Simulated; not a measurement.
**Charge state 0 of V_Br (site 1) in BaBr2 (Pnma)**

Aim: the structure, spin and electronic states of V_Br (site 1) in BaBr2 (Pnma) with charge 0. The model is a cell of 72 host atoms with 1 Br taken out.

Program: an electronic-structure code. Level of theory: plane-wave PAW DFT, PBEsol; relaxation and single points of a defect supercell. Results are calculated unless marked as measured.

## 1. The starting structure

The cell holds 71 atoms: 24 Ba and 47 Br. Cell: a = 16.302 Å, b = 14.718 Å, c = 9.828 Å, α = 90.0°, β = 90.0°, γ = 90.0°. It derives from BaBr2 (space group Pnma). Nearest the centre at fractional (0.571, 0.417, 0.570): Ba49 at 3.18 Å, Ba40 at 3.20 Å, Ba52 at 3.20 Å, Ba15 at 3.26 Å, Br11 at 3.65 Å, Br23 at 3.65 Å, Br56 at 3.76 Å, Br44 at 3.76 Å.

As a file:

```xyz
71
Lattice="16.3018 0.0000 0.0000 0.0000 14.7176 0.0000 0.0000 0.0000 9.8277" Properties=species:S:1:pos:R:3 pbc="T T T"
Ba    2.0172    1.2265    8.6719
Ba    6.1337    3.6794    1.1558
Ba    6.0927    1.2265    6.0697
Ba    2.0582    3.6794    3.7580
Br    0.2272    1.2265    1.6626
Br    7.9237    3.6794    8.1651
Br    4.3027    1.2265    3.2512
Br    3.8482    3.6794    6.5765
Br    2.9101    3.6794    0.6902
Br    5.2408    1.2265    9.1375
Br    6.9855    3.6794    4.2237
Br    1.1654    1.2265    5.6041
Ba    2.0172    6.1323    8.6719
Ba    6.1337    8.5853    1.1558
Ba    6.0927    6.1323    6.0697
Ba    2.0582    8.5853    3.7580
Br    0.2272    6.1323    1.6626
Br    7.9237    8.5853    8.1651
Br    4.3027    6.1323    3.2512
Br    3.8482    8.5853    6.5765
Br    2.9101    8.5853    0.6902
Br    5.2408    6.1323    9.1375
Br    6.9855    8.5853    4.2237
Br    1.1654    6.1323    5.6041
Ba    2.0172   11.0382    8.6719
Ba    6.1337   13.4911    1.1558
Ba    6.0927   11.0382    6.0697
Ba    2.0582   13.4911    3.7580
Br    0.2272   11.0382    1.6626
Br    7.9237   13.4911    8.1651
Br    4.3027   11.0382    3.2512
Br    3.8482   13.4911    6.5765
Br    2.9101   13.4911    0.6902
Br    5.2408   11.0382    9.1375
Br    6.9855   13.4911    4.2237
Br    1.1654   11.0382    5.6041
Ba   10.1681    1.2265    8.6719
Ba   14.2845    3.6794    1.1558
Ba   14.2435    1.2265    6.0697
Ba   10.2091    3.6794    3.7580
Br    8.3781    1.2265    1.6626
Br   16.0745    3.6794    8.1651
Br   12.4535    1.2265    3.2512
Br   11.9991    3.6794    6.5765
Br   11.0609    3.6794    0.6902
Br   13.3917    1.2265    9.1375
Br   15.1364    3.6794    4.2237
Br    9.3163    1.2265    5.6041
Ba   10.1681    6.1323    8.6719
Ba   14.2845    8.5853    1.1558
Ba   14.2435    6.1323    6.0697
Ba   10.2091    8.5853    3.7580
Br    8.3781    6.1323    1.6626
Br   16.0745    8.5853    8.1651
Br   12.4535    6.1323    3.2512
Br   11.9991    8.5853    6.5765
Br   11.0609    8.5853    0.6902
Br   13.3917    6.1323    9.1375
Br   15.1364    8.5853    4.2237
Ba   10.1681   11.0382    8.6719
Ba   14.2845   13.4911    1.1558
Ba   14.2435   11.0382    6.0697
Ba   10.2091   13.4911    3.7580
Br    8.3781   11.0382    1.6626
Br   16.0745   13.4911    8.1651
Br   12.4535   11.0382    3.2512
Br   11.9991   13.4911    6.5765
Br   11.0609   13.4911    0.6902
Br   13.3917   11.0382    9.1375
Br   15.1364   13.4911    4.2237
Br    9.3163   11.0382    5.6041
```

The host's dielectric constants go in as inputs: (3.83, 3.85, 3.88) for the electrons alone, (11.30, 10.17, 11.19) with the ions, from a response run on this crystal (DFPT, PBEsol) at that run's own cell.

The cell's shortest repeat is 9.8 Å.

The run is spin-polarised, with the moment locked to 1 μB.

## 2. Geometry, PBEsol

Each atom starts 0.05 Å or so off its site in a random direction: a symmetric start keeps its symmetry, and would miss off-centre moves and Jahn–Teller distortions. Forces are taken at one point at (¼, ¼, ¼). The electron count is odd, so at least one spin is unpaired; this run locks the moment at 1 μB.

The input, q0_M1.relax/input.yaml:

```yaml
crystal:
  lattice:
    - [8.1508802, 0.0, 0.0]
    - [0.0, 4.90586537, 0.0]
    - [0.0, 0.0, 9.8277446]
  atoms:
    - { symbol: Ba, position: [0.24748418, 0.25, 0.88239027] }
    - { symbol: Ba, position: [0.75251582, 0.75, 0.11760973] }
    - { symbol: Ba, position: [0.74748418, 0.25, 0.61760973] }
    - { symbol: Ba, position: [0.25251582, 0.75, 0.38239027] }
    - { symbol: Br, position: [0.02787749, 0.25, 0.16917777] }
    - { symbol: Br, position: [0.97212251, 0.75, 0.83082223] }
    - { symbol: Br, position: [0.52787749, 0.25, 0.33082223] }
    - { symbol: Br, position: [0.47212251, 0.75, 0.66917777] }
    - { symbol: Br, position: [0.35702433, 0.75, 0.07022943] }
    - { symbol: Br, position: [0.64297567, 0.25, 0.92977057] }
    - { symbol: Br, position: [0.85702433, 0.75, 0.42977057] }
    - { symbol: Br, position: [0.14297567, 0.25, 0.57022943] }
  supercell: [2, 3, 1]
  defects: [{ vacancy: 59 }]
basis:
  ecutwfc: 420
  xc_grid: 2
hamiltonian:
  xc: pbesol
  pseudopotentials: { kind: paw, paw: { folder: soft_1 }, xc_functional: pbe }
kpoints:
  mp_grid: { grid: [1, 1, 1], shift: [0.25, 0.25, 0.25] }
magnetization:
  spin_polarized: true
  initial_magnetization: 1
  spin_locking: { lock_magnetization: hard }
scf:
  occupations: { method: fixed }
  max_iter: 60
output:
  forces: true
  charged_corrections: { epsilon: [3.83, 3.85, 3.88], static_epsilon: [11.3, 10.17, 11.19] }
relax:
  f_tol: 0.02
  max_steps: 80
  random_displacement: { amplitude: 0.05, seed: 1932 }
checkpoint:
  write: "../q0_M1.relax.run"
  compress: false
  write_wavefunctions: true
  write_every: 100000
```

Launch:

```
$ dft run input.yaml --threads 8 --pin off --max-ram 15073MiB --backend cpu --events-out ev --progress --plain --runs-dir out
```

Numbers of over 12 decimals in the logs are rounded to 6 here.

The log of the run:

```text
[... repeated set-up lines and file paths are left out, and long positions are rounded to six places ...]
Engine: dft, aarch64-unknown-linux-gnu
Pseudopotentials: kind: paw
Pseudopotential: Ba, paw, valence charge 10, recommended cutoff 420 eV (normal), soft_1/Ba.paw
Pseudopotential: Br, paw, valence charge 7, recommended cutoff 420 eV (normal), soft_1/Br.paw
Functional definition: PBEsol
  exchange = pbesol_x
  correlation = pbesol_c
Crystal: 71 atoms, lattice volume = 2357.899 Å³
Basis set: ecut = 420 eV, 46151 PW (Γ), exchange–correlation on 240×200×144 points (8 copies of the dense FFT grid, shifted against one another)
Bands: 356, of which v1, the nominal top of the filled ones, is band 285 counted from 1 (284 counted from 0)
Symmetry: 1 space group operations
k-points: 1
Non-local potential: Ba, projectors of the file, l = 0: 3, l = 1: 2, l = 2: 2, l = 3: 2
Non-local potential: Br, projectors of the file, l = 0: 2, l = 1: 2, l = 2: 2
PAW form: soft (Blöchl's): semilocal exchange-correlation on the pseudo side does not see the compensation charge
PAW frozen core: Ba, regenerated for the run's functional, and the local potential with it (the file was generated under x = pbe(κ = 0.804, μ = 0.219515), c = pbe(β = 0.066725))
PAW frozen core: Br, regenerated for the run's functional, and the local potential with it (the file was generated under x = pbe(κ = 0.804, μ = 0.219515), c = pbe(β = 0.066725))
PAW one-centre angular grid: Ba, 194 points (default); XC on 64 Gauss nodes
PAW one-centre angular grid: Br, 110 points (default); XC on 64 Gauss nodes
Initial density: superposition of atomic densities (chi_scale 0.1, normalization cell, long waves kept (reshape's long-wave potential 0.25 eV rms))
Starting moments: Σ|m| = 1 μB on 71 of 71 sites
Initial wavefunctions: pseudopotential atomic-orbital guess
Functional: x = pbesol(κ = 0.804, μ = 0.123457), c = pbesol(β = 0.046)
SCF iter   1: F=—  HF=-269508.962949 eV  |F-HF|=—  |Δ(HF+E_count)|=         —  Δρ=1.77e-2 (↑1.77e-2 ↓1.75e-2)  dr2=8.10e1  dr2_m=2.21e-2  M=1.000 μB ∫|m|=1.021 μB  β_m=0.30  ethr=3.10e-3  ⟨swp⟩=6.0  Hψ=2524  notcnv=0  defer=138
preconditioner: auto → Resta (q_TF=auto, 2.153 Å⁻¹)  ε∞=3.5  [insulator: Δε(μ)=0.883 eV  Ē_g=11.117 eV  n_scr=402 (ndim 8)  ℏωp=17.5 eV  f_vac=0.000  ε∞_Penn≈3.5]
spin=Collinear: Resta preconditioning applied to the charge; magnetization (m = ρ↑ − ρ↓) channel mixes plain (no charge-response kernel on spin).
SCF iter   2: F=—  HF=-269490.731255 eV  |F-HF|=—  |Δ(HF+E_count)|=    1.82e1  Δρ=1.04e-2 (↑1.04e-2 ↓1.03e-2)  dr2=2.92e1  dr2_m=1.27e-2  M=1.000 μB ∫|m|=1.017 μB  β_m=0.51  ethr=3.10e-3  ⟨swp⟩=3.5  Hψ=1077  notcnv=0  defer=136
SCF iter   3: F=—  HF=-269479.485396 eV  |F-HF|=—  |Δ(HF+E_count)|=    1.12e1  Δρ=2.78e-3 (↑2.74e-3 ↓2.78e-3)  dr2=1.78e0  dr2_m=1.01e-3  M=1.000 μB ∫|m|=1.070 μB  β_m=0.75  ethr=3.10e-3  ⟨swp⟩=4.0  Hψ=1143  notcnv=0  defer=137
SCF iter   4: F=—  HF=-269479.019246 eV  |F-HF|=—  |Δ(HF+E_count)|=   4.66e-1  Δρ=1.07e-3 (↑9.92e-4 ↓1.07e-3)  dr2=1.96e-1  dr2_m=1.08e-4  M=1.000 μB ∫|m|=1.034 μB  β_m=0.81  ethr=3.13e-4  ⟨swp⟩=5.5  Hψ=1543  notcnv=0  defer=139
SCF iter   5: F=—  HF=-269478.992490 eV  |F-HF|=—  |Δ(HF+E_count)|=   2.68e-2  Δρ=2.74e-4 (↑2.47e-4 ↓2.74e-4)  dr2=1.45e-2  dr2_m=9.87e-6  M=1.000 μB ∫|m|=1.029 μB  β_m=0.90  ethr=3.44e-5  ⟨swp⟩=5.5  Hψ=884  notcnv=0  defer=139
SCF iter   6: F=—  HF=-269478.992386 eV  |F-HF|=—  |Δ(HF+E_count)|=   1.04e-4  Δρ=5.82e-5 (↑5.67e-5 ↓5.82e-5)  dr2=6.47e-4  dr2_m=8.02e-7  M=1.000 μB ∫|m|=1.027 μB  β_m=0.95  ethr=2.55e-6  ⟨swp⟩=3.0  Hψ=1051  notcnv=0  defer=139
SCF iter   7: F=—  HF=-269478.991916 eV  |F-HF|=—  |Δ(HF+E_count)|=   4.71e-4  Δρ=1.09e-5 (↑1.05e-5 ↓1.09e-5)  dr2=2.05e-5  dr2_m=4.06e-8  M=1.000 μB ∫|m|=1.028 μB  β_m=0.98  ethr=1.14e-7  ⟨swp⟩=3.0  Hψ=1232  notcnv=0  defer=139
SCF iter   8: F=-269478.991930 eV  HF=-269478.991930 eV  |F-HF|=4.45e-8  |Δ(HF+E_count)|=   1.43e-5  Δρ=2.88e-6 (↑2.88e-6 ↓2.80e-6)  dr2=1.19e-6  dr2_m=1.26e-9  M=1.000 μB ∫|m|=1.028 μB  ethr=1.76e-9  ⟨swp⟩=3.5  Hψ=1859  notcnv=0
SCF 1 converged in 8 iterations: F = -269478.991930 eV  dr2 = 1.19e-6
  greatest PAW one-centre occupation: 0.955 electrons in one spin orbital (limit 2), on the Ba atom at site 48 (counted from 0), in its partial waves of l = 0
relax step   1: F+E_penalty+E_count = -269478.99192998 eV  Δ(F+E_penalty+E_count) = +0.000e0 eV  max|allowed force component| = 3.461e-1 eV/Å  Δτ_max = 0.0000 Å  (8 SCF iters, dr2 threshold 1.00e-5 eV, accepted)
[... the SCF cycles and remarks between the steps are left out from here to the last step ...]
relax step   2: F+E_penalty+E_count = -269479.27134573 eV  Δ(F+E_penalty+E_count) = -2.794e-1 eV  max|allowed force component| = 1.090e-1 eV/Å  Δτ_max = 0.1350 Å  (6 SCF iters, dr2 threshold 7.49e-6 eV, accepted)
relax step   3: F+E_penalty+E_count = -269479.31866263 eV  Δ(F+E_penalty+E_count) = -4.732e-2 eV  max|allowed force component| = 4.711e-2 eV/Å  Δτ_max = 0.1070 Å  (6 SCF iters, dr2 threshold 7.42e-7 eV, accepted)
SCF iter   1: F=—  HF=-269479.329297 eV  |F-HF|=—  |Δ(HF+E_count)|=         —  Δρ=2.70e-4 (↑2.70e-4 ↓2.70e-4)  dr2=1.84e-2  dr2_m=2.78e-5  M=1.000 μB ∫|m|=1.032 μB  β_m=0.30  ethr=1.83e-5  ⟨swp⟩=7.0  Hψ=1680  notcnv=0  defer=139
SCF iter   2: F=—  HF=-269479.325942 eV  |F-HF|=—  |Δ(HF+E_count)|=   3.35e-3  Δρ=1.79e-4 (↑1.79e-4 ↓1.79e-4)  dr2=7.60e-3  dr2_m=1.26e-5  M=1.000 μB ∫|m|=1.030 μB  β_m=0.57  ethr=3.23e-6  ⟨swp⟩=1.5  Hψ=762  notcnv=0  defer=139
SCF iter   3: F=—  HF=-269479.323731 eV  |F-HF|=—  |Δ(HF+E_count)|=   2.21e-3  Δρ=3.39e-5 (↑3.37e-5 ↓3.39e-5)  dr2=1.31e-4  dr2_m=1.87e-7  M=1.000 μB ∫|m|=1.029 μB  β_m=0.77  ethr=1.34e-6  ⟨swp⟩=2.5  Hψ=1016  notcnv=0  defer=139
SCF iter   4: F=—  HF=-269479.323718 eV  |F-HF|=—  |Δ(HF+E_count)|=   1.27e-5  Δρ=5.61e-6 (↑5.56e-6 ↓5.61e-6)  dr2=3.91e-6  dr2_m=1.63e-8  M=1.000 μB ∫|m|=1.029 μB  β_m=0.84  ethr=2.31e-8  ⟨swp⟩=3.0  Hψ=1111  notcnv=0  defer=139
SCF iter   5: F=—  HF=-269479.322992 eV  |F-HF|=—  |Δ(HF+E_count)|=   7.26e-4  Δρ=1.44e-6 (↑1.44e-6 ↓1.40e-6)  dr2=2.88e-7  dr2_m=1.18e-9  M=1.000 μB ∫|m|=1.029 μB  β_m=0.88  ethr=6.87e-10  ⟨swp⟩=2.0  Hψ=1050  notcnv=0  defer=128
SCF iter   6: F=-269479.322993 eV  HF=-269479.322993 eV  |F-HF|=1.22e-8  |Δ(HF+E_count)|=   1.77e-7  Δρ=4.11e-7 (↑4.11e-7 ↓3.98e-7)  dr2=2.25e-8  dr2_m=1.02e-10  M=1.000 μB ∫|m|=1.029 μB  ethr=1.76e-11  ⟨swp⟩=4.5  Hψ=2031  notcnv=0
SCF 4 converged in 6 iterations: F = -269479.322993 eV  dr2 = 2.25e-8
relax step   4: F+E_penalty+E_count = -269479.32299262 eV  Δ(F+E_penalty+E_count) = -4.330e-3 eV  max|allowed force component| = 1.220e-2 eV/Å  Δτ_max = 0.0255 Å  (6 SCF iters, accepted)
NSCF: frozen V_eff on 1 k-points
the band table was solved once a step of the walk had ended and its energy, with any forces and stress, was formed, with the checks that follow a solve (3406 applications of the Hamiltonian). They found nothing against the state; [...]
SCF converged after 6 iterations
Stability checked in part: among states of this total moment the steps that led to this state did not find it unstable. No probe was made; neither looks for a lower state of another moment (fixed_total_moment; see scf.lower_state_search)
Magnetization: 1.0000 μB (285.0000 up, 284.0000 down)
Absolute magnetization: 1.0325 μB (∫|ρ↑−ρ↓|, with the PAW one-centre terms)
Spin contamination: 0.0011 ħ² per cell (⟨S²⟩ above its minimum at these occupations)
Per-site moments (μB) at R_I (Å): [(0.000162202, 1.314495), (0.00177666, 1.315269), (0.00087241, 1.315097), [... 68 left out ...]
Free energy (F): -269479.322993 eV
Harris-Foulkes:  -269479.322993 eV  (|F-HF|=1.22e-8)
Internal energy: -269479.322993 eV  (E = F + TS)
E sigma→0 (E₀):  -269479.322993 eV
Fermi energy:    7.833208 (↑ 7.833208, ↓ 4.271335) eV
--- Per-component energies (eV) ---
  E_band       = -1889.113302
  E_kinetic    = 10035.848925
  E_local      = -15965.936387  (includes V_loc(G=0)·N_el)
  E_nonlocal   = 4701.512184
  E_hartree    = 4428.566256
  E_xc         = -13906.607901
  E_vxc        = -8238.383904  (∫ρ·V_xc dr)
  E_paw        = -229284.386556  (= ΣΔE_a)
  E_vpaw       = -1279.286176  (= ΣTr[D̂ρ^β])
  E_aug_tail   = -0.000115  (compensation charges beyond the density's cutoff)
  E_ewald      = -29496.290631
  E_core_change = 7.971233  (= ΣΔE_core)
  E_smearing   = -0.000000  (= −TS)
  E_closure    = -0.000000  (closes the sum)
  Σ components = -269479.322993   (vs F -269479.322993, Δ=0.00e0)
--- Forces (eV/Å), atoms counted from 1 ---
  atom   1  Ba    -0.00382607    -0.00243867     0.00004033
  atom   2  Ba     0.00478381     0.00167963    -0.00470833
  [... 3 atoms left out ...]
  atom   6  Br     0.00126011    -0.00073561     0.00055928
  [... 4 atoms left out ...]
  atom  11  Br    -0.00085213     0.00323863     0.00033992
  [... 3 atoms left out ...]
  atom  15  Ba    -0.00970423     0.00152903    -0.00275827
  [... 2 atoms left out ...]
  atom  18  Br     0.00137468    -0.00032913     0.00089631
  [... 4 atoms left out ...]
  atom  23  Br    -0.00046650    -0.00433027    -0.00100298
  [... 16 atoms left out ...]
  atom  40  Ba     0.00779413    -0.01044045     0.00629706
  [... 3 atoms left out ...]
  atom  44  Br    -0.00222579     0.00627605    -0.00224019
  [... 4 atoms left out ...]
  atom  49  Ba     0.00310489     0.00045980    -0.00428760
  [... 2 atoms left out ...]
  atom  52  Ba     0.00849881     0.01220081     0.00656159
  [... 3 atoms left out ...]
  atom  56  Br    -0.00259813    -0.00725515    -0.00331138
  [... 15 atoms left out ...]
  max |Σ_I F_I| component: 5.91e-5 eV/Å
--- Band table (eV) ---
  k-point 0 ↑: bands = ["-21.4099", "-21.4065", "-21.3928", "-21.3888", [... 348 left out ...] "10.5693", "10.5870", "10.6071", "10.6354"]
  k-point 0 ↓: bands = ["-21.4094", "-21.4060", "-21.3926", "-21.3884", [... 348 left out ...] "10.5863", "10.6005", "10.6233", "10.6475"]
--- Relaxed structure (4 steps of the walk, 4 accepted, 0 SCFs on fresh bases) ---
  F+E_penalty+E_count = -269479.32299262 eV   max|allowed force component| = 1.220e-2 eV/Å
  atoms:
    - { symbol: Ba, position: [0.125028, 0.083544, 0.881708] }
    - { symbol: Ba, position: [0.376804, 0.251026, 0.121214] }
    [... 3 atoms left out ...]
    - { symbol: Br, position: [0.486103, 0.254952, 0.825233] }
    [... 4 atoms left out ...]
    - { symbol: Br, position: [0.431115, 0.254643, 0.434308] }
    [... 3 atoms left out ...]
    - { symbol: Ba, position: [0.377281, 0.416756, 0.626473] }
    [... 2 atoms left out ...]
    - { symbol: Br, position: [0.486103, 0.578726, 0.825545] }
    [... 4 atoms left out ...]
    - { symbol: Br, position: [0.431083, 0.579012, 0.434573] }
    [... 16 atoms left out ...]
    - { symbol: Ba, position: [0.624771, 0.257708, 0.384767] }
    [... 3 atoms left out ...]
    - { symbol: Br, position: [0.731690, 0.257881, 0.670010] }
    [... 4 atoms left out ...]
    - { symbol: Ba, position: [0.626022, 0.416811, 0.866997] }
    [... 2 atoms left out ...]
    - { symbol: Ba, position: [0.624654, 0.575767, 0.384813] }
    [... 3 atoms left out ...]
    - { symbol: Br, position: [0.731878, 0.575657, 0.669917] }
    [... 15 atoms left out ...]
```

Elapsed: 6 min, on 8 threads of Arm Neoverse N1, shared host; peak memory 7.9 GiB; 43 min of CPU time.

Relaxation path:

```tsv
step	energy less that of the first step (eV)	largest force component (eV/Å)
1	0.0000	0.3461
2	-0.2794	0.1090
3	-0.3267	0.0471
4	-0.3311	0.0122
```

The atoms that moved most (Å, from the sites as typed, ahead of the random displacement, the mean shift of all atoms taken out):

```tsv
atom	dx	dy	dz	length
Ba49	0.034	0.000	-0.160	0.164
Br44	-0.074	0.114	-0.001	0.136
Br56	-0.071	-0.115	-0.001	0.135
Ba52	-0.029	-0.113	0.015	0.118
Ba40	-0.027	0.112	0.015	0.116
Ba15	0.055	0.000	0.078	0.096
Br6	-0.002	0.071	-0.064	0.095
Br18	-0.002	-0.070	-0.061	0.092
```

The largest force component ends at 0.0122 eV/Å, within the tolerance of 0.02 eV/Å. The energy fell by 0.33 eV, counted from the randomly displaced start.

Neighbours of the ideal centre at the end:

```tsv
atom	distance (Å)
Ba49	3.049
Ba40	3.090
Ba52	3.091
Ba15	3.214
Br11	3.565
Br23	3.567
Br44	3.639
Br56	3.643
```

[end of part 1 of 2]

[Logs are printed without paths, hosts, clocks, repeated set-up lines and the standing remarks that a program may print on its own settings, such as how far it seeks lower states.]

[Hosts, paths, dates, database ids (printed as entryN), source tags and the programs' standing remarks are cut or masked in the printed files.]

[A defect's name tells the site on which it was built; relaxed atoms can leave that site.]

[For some hosts the program warned that the k-mesh of the response run may be too coarse for force constants and the static dielectric constant; such warnings are not shown here.]
